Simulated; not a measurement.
**Optical response of a layer of TaTeP (model structure)**

A sheet has no bulk dielectric constant, so the results for TaTeP (model structure) are given per area. The structure is a model built here, which may or may not match a known phase.

Calculated with an electronic-structure code; DFT, PBE, plane-wave PAW, default files, scalar-relativistic, independent-particle optical response without local fields.

Report form: the programs' logs are mostly left out.

## 1. Starting point

The cell holds 6 atoms: 2 Ta, 2 Te and 2 P. Its edges and angles: a = 3.879 Å, b = 3.879 Å, c = 36.220 Å, α = 90.0°, β = 90.0°, γ = 90.0°. All N replaced by P in a single layer of TaTeN. Vacuum lies along c. The height across the vacuum is the one that the program set for its solve, not the one typed.

## 2. Relaxation

Spectra hang on bond lengths, so the cell is first brought to its minimum.

This step: DFT, PBE, plane-wave PAW, default files, scalar-relativistic, relaxation.

Input file input.yaml:

```yaml
crystal:
  lattice:
    - [3.87880403, 0.0, 0.0]
    - [0.0, 3.87880403, 0.0]
    - [0.0, 0.0, 21.72112395]
  atoms:
    - { symbol: Ta, position: [0.0, 0.0, 0.44567957] }
    - { symbol: Ta, position: [0.5, 0.5, 0.55432043] }
    - { symbol: Te, position: [0.5, 0.5, 0.35704672] }
    - { symbol: Te, position: [0.0, 0.0, 0.64295328] }
    - { symbol: P, position: [0.5, 0.0, 0.5] }
    - { symbol: P, position: [0.0, 0.5, 0.5] }
  periodic: [true, true, false]
kpoints:
  mp_grid: { grid: [7, 7, 1] }
scf:
  occupations: { method: fermi_dirac, width: 0.05 }
hamiltonian:
  xc: pbe
  pseudopotentials: { kind: paw }
output:
  forces: true
  stress: true
relax:
  f_tol: 0.02
  max_steps: 50
  cell: {}
```

Run with:

```sh
> dft run input.yaml --threads 4 --pin off --max-ram 8192MiB --backend cpu --events-out ev --progress --plain --runs-dir out
```

Elapsed: 45 s, on 4 threads of Arm Neoverse V1, shared host; peak memory 1 GiB; 2.8 min of CPU time.

With the open boundary the program solves in a cell lengthened to 36.2 Å along the normal; volumes below are of that cell.

The steps of the relaxation:

```
step  energy less that of the first step (eV)  largest force component (eV/Å)  volume (Å³)
   1                                   0.0000                          8.9626       544.94
   2                                  -2.9300                          4.9601       550.01
   3                                  -4.3790                          2.1273       540.16
   4                                  -4.9448                          1.0348       509.17
   5                                  -5.1706                          0.6924       489.86
   6                                  -5.2781                          0.3889       469.48
   7                                  -5.2941                          0.0838       465.42
   8                                  -5.2949                          0.0280       465.76
   9                                  -5.2950                          0.0003       465.50
 10*                                  -5.2926                          0.0004       465.50
```

Relaxation steps marked * repeat the geometry before them on a plane-wave basis chosen anew for their cell, so energy and pressure can jump there.

Forces are held to the 16 operations that the run works with; a distortion that breaks them can't arise in this run.

```
cell as run  before  after  change
      a (Å)   3.879  3.585  -7.6 %
      b (Å)   3.879  3.585  -7.6 %
```

The atoms that moved most (Å, along periodic axes as changes of fractional coordinates times the final cell, across vacuum about the mean position):

```
atom     dx     dy      dz  length
 Ta2  0.000  0.000   0.610   0.610
 Ta1  0.000  0.000  -0.610   0.610
 Te4  0.000  0.000   0.194   0.194
 Te3  0.000  0.000  -0.194   0.194
```

Final coordinates:

```xyz
6
Lattice="3.5850 0.0000 0.0000 0.0000 3.5850 0.0000 0.0000 0.0000 36.2204" Properties=species:S:1:pos:R:3
Ta    0.0000    0.0000    9.0710
Ta    1.7925    1.7925   12.6501
Te    1.7925    1.7925    7.5610
Te    0.0000    0.0000   14.1601
P     1.7925    0.0000   10.8606
P     0.0000    1.7925   10.8606
```

The relaxation ends with a largest force component of 3.8e-4 eV/Å.

## 3. Ground state and bands

The self-consistent density comes first; it also tells whether there is a gap, which decides the occupations and the need for a Drude term.

This step: DFT, PBE, plane-wave PAW, default files, scalar-relativistic, ground state.

The cell differs from the one that the last finished run ended in (c 36.220 → 21.600 Å).

Input file input.yaml:

```yaml
crystal:
  lattice:
    - [3.5849624957, 0.0, 0.0]
    - [0.0, 3.5849624957, 0.0]
    - [0.0, 0.0, 21.6]
  atoms:
    - { symbol: Ta, position: [0.0, 0.0, 0.4171519998] }
    - { symbol: Ta, position: [0.5, 0.5, 0.5828480002] }
    - { symbol: Te, position: [0.5, 0.5, 0.3472436304] }
    - { symbol: Te, position: [0.0, 0.0, 0.6527563696] }
    - { symbol: P, position: [0.5, 0.0, 0.5] }
    - { symbol: P, position: [0.0, 0.5, 0.5] }
kpoints:
  mp_grid: { grid: [8, 8, 1] }
  band_path:
    path: [[0.5, 0.5, 0.0], [0.0, 0.0, 0.0], [0.0, 0.5, 0.0], [0.5, 0.5, 0.0]]
    npoints: 20
scf:
  occupations: { method: fermi_dirac, width: 0.05 }
  n_extra_bands: 10
hamiltonian:
  xc: pbe
  pseudopotentials: { kind: paw }
output:
  forces: true
  stress: true
  populations: true
  write_bands: true
```

It took 9.1 s on 4 threads; peak memory 0.83 GiB.

Numbers from this step:

| Quantity | Value |
| --- | --- |
| free energy | -35337.9529 eV |
| Fermi energy | 3.929 eV |
| electrons | 68 |
| symmetry operations | 16 |
| gap on the path | 0 eV |

There are states at the Fermi level within the smearing, so the occupations stay smeared and the carriers get a Drude term. The cell is left with forces up to 0.04 eV/Å after its relaxation.

The electronic bands at the labelled points (eV, zero at the Fermi level; # counts the bands kept):

```
  point    #13    #14    #15    #16    #17   #18   #19   #20
      M  -3.28  -3.28   0.18   0.18   1.60  1.60  2.18  2.18
halfway  -3.50  -2.51  -1.23  -0.49  -0.09  0.91  0.91  1.75
      Γ  -1.44  -1.44  -1.11  -0.33   0.14  0.49  0.69  0.69
halfway  -2.27  -1.81  -1.37  -0.57   0.22  0.45  0.87  0.91
      X  -2.69  -2.69  -1.82  -1.82   0.98  0.98  1.51  1.51
halfway  -2.81  -2.81  -0.72  -0.72   1.32  1.32  1.60  1.60
      M  -3.28  -3.28   0.18   0.18   1.60  1.60  2.18  2.18
```

## 4. Spectrum

The spectrum is a sum over vertical transitions between filled and empty bands at the fixed density, so many empty bands are needed.

This step: DFT, PBE, plane-wave PAW, default files, scalar-relativistic, independent-particle optical response without local fields.

input.yaml, the sections that differ from step 3:

```yaml
kpoints:
  mp_grid: { grid: [10, 10, 1] }
scf:
  occupations: { method: fermi_dirac, width: 0.1 }
output:
  optics:
    e_range: [0, 12]
    de: 0.05
    sigma: 0.1
    drude_damping: 0.03
    nscf_kmesh: { grid: [14, 14, 1] }
    bands: { spectra_wanted_up_to: 12 }
# crystal, hamiltonian: as in step 3
```

Elapsed: 92 s, on 4 threads; peak memory 1.9 GiB.

This step gave:

| Quantity | Value |
| --- | --- |
| strongest absorbance peak | 4.984 eV |
| peak absorbance | 29.42 % |
| bands summed | 103 |
| spectra valid up to | 18.99 eV |
| program's estimate of the k-sum error in Im epsilon | 0.74 % |
| electrons in the f-sum | 47.08 |

The absorbance of the free sheet, E ∥ x or y has structure finer than the step of the table below, so its rows give means over 0.25 eV, whole bins alone (the curve runs from 0.3 to 12 eV). Peaks (eV: height): 0.850: 23.5, 1.750: 13.9, 5.000: 29.4.

The absorbance of the free sheet, E ∥ x or y by photon energy; means over each step:

```
photon energy (eV)  absorbance of the free sheet, E ∥ x or y (%)
              0.50                                          5.91
              0.75                                          17.2
              1.00                                          15.5
              1.25                                          9.82
              1.50                                          10.9
              1.75                                          13.3
              2.00                                          9.83
              2.25                                          9.19
              2.50                                          11.6
              2.75                                          12.6
              3.00                                          16.8
              3.25                                          18.5
              3.50                                          18.1
              3.75                                          19.8
              4.00                                          20.9
              4.25                                          23.3
              4.50                                          27.0
              4.75                                          27.2
              5.00                                          28.9
              5.25                                          27.6
              5.50                                          26.2
              5.75                                          26.8
              6.00                                          25.0
              6.25                                          22.3
              6.50                                          23.9
              6.75                                          22.2
              7.00                                          21.5
              7.25                                          20.6
              7.50                                          19.4
              7.75                                          15.7
              8.00                                          14.5
              8.25                                          14.0
              8.50                                          14.6
              8.75                                          13.1
              9.00                                          11.7
              9.25                                          10.6
              9.50                                          10.1
              9.75                                          9.77
             10.00                                          10.1
             10.25                                          9.37
             10.50                                          9.67
             10.75                                          9.63
             11.00                                          7.75
             11.25                                          6.93
             11.50                                          6.69
             11.75                                          6.92
```

The Im polarisability per area, E ∥ x or y has structure finer than the step of the table below, so its rows give means over 0.5 eV, whole bins alone (the curve runs from 0.3 to 12 eV). Peaks (eV: height): 0.80: 61.2.

Im polarisability per area, E ∥ x or y against photon energy; means over each step:

```
photon energy (eV)  Im polarisability per area, E ∥ x or y (Å)
               1.0                                        33.2
               1.5                                        13.1
               2.0                                        9.41
               2.5                                        7.87
               3.0                                        10.4
               3.5                                        10.3
               4.0                                        10.8
               4.5                                        12.8
               5.0                                        12.9
               5.5                                        10.7
               6.0                                        9.05
               6.5                                        7.63
               7.0                                        6.27
               7.5                                        5.06
               8.0                                        3.40
               8.5                                        3.12
               9.0                                        2.37
               9.5                                        1.87
              10.0                                        1.75
              10.5                                        1.62
              11.0                                        1.24
              11.5                                        1.00
```

Table of Re polarisability per area, E ∥ x or y by photon energy:

```
photon energy (eV)  Re polarisability per area, E ∥ x or y (Å)
              0.50                                       -37.8
              0.75                                        13.2
              1.00                                       -24.1
              1.25                                       -10.3
              1.50                                       -1.21
              1.75                                       -2.07
              2.00                                       -2.52
              2.25                                        2.15
              2.50                                        3.35
              2.75                                        5.49
              3.00                                        5.32
              3.25                                        3.45
              3.50                                        3.19
              3.75                                        3.85
              4.00                                        3.70
              4.25                                        3.46
              4.50                                        2.20
              4.75                                       0.904
              5.00                                       -1.37
              5.25                                       -2.60
              5.50                                       -3.36
              5.75                                       -3.06
              6.00                                       -5.91
              6.25                                       -3.96
              6.50                                       -4.37
              6.75                                       -5.23
              7.00                                       -4.56
              7.25                                       -5.01
              7.50                                       -5.31
              7.75                                       -5.31
              8.00                                       -4.64
              8.25                                       -4.15
              8.50                                       -4.17
              8.75                                       -4.14
              9.00                                       -4.00
              9.25                                       -3.67
              9.50                                       -3.41
              9.75                                       -3.12
             10.00                                       -3.09
             10.25                                       -2.95
             10.50                                       -2.71
             10.75                                       -2.98
             11.00                                       -2.85
             11.25                                       -2.60
             11.50                                       -2.44
             11.75                                       -2.29
             12.00                                       -2.31
```

## 5. Results

- gap on the path: 0 eV
- strongest absorbance peak: 4.98 eV
- peak absorbance: 29.4 %

At this level (PBE, independent particles) the TaTeP sheet is metallic or nearly so and absorbs 8.9 % of green light at normal incidence. In the base run the highest peak of the absorbance, the carriers’ rise at the lowest energies apart, is 29.4 % of normally incident light, at 4.98 eV (E ∥ x, up to 12 eV). The carriers' damping of 0.03 eV is typed, not computed; it shapes the response at the lowest energies. Spin-orbit coupling is left out although heavy atoms are present. In the base run the cell is 21.6 Å high, and the in-plane polarisability is (ε − 1) times that height over 4π; a run in another cell uses its own height. The Fermi-Dirac width of 0.1 eV acts as an electron temperature of 1200 K in the carriers' term. Besides steps told in other documents, this task had 1 run with a known fault of program or setting; those not told in a step above aren't shown.

[Logs are printed without paths, hosts, clocks, repeated set-up lines and the standing remarks that a program may print on its own settings, such as how far it seeks lower states.]

[Hosts, paths, dates, database ids (printed as entryN), source tags and the programs' standing remarks are cut or masked in the printed files.]
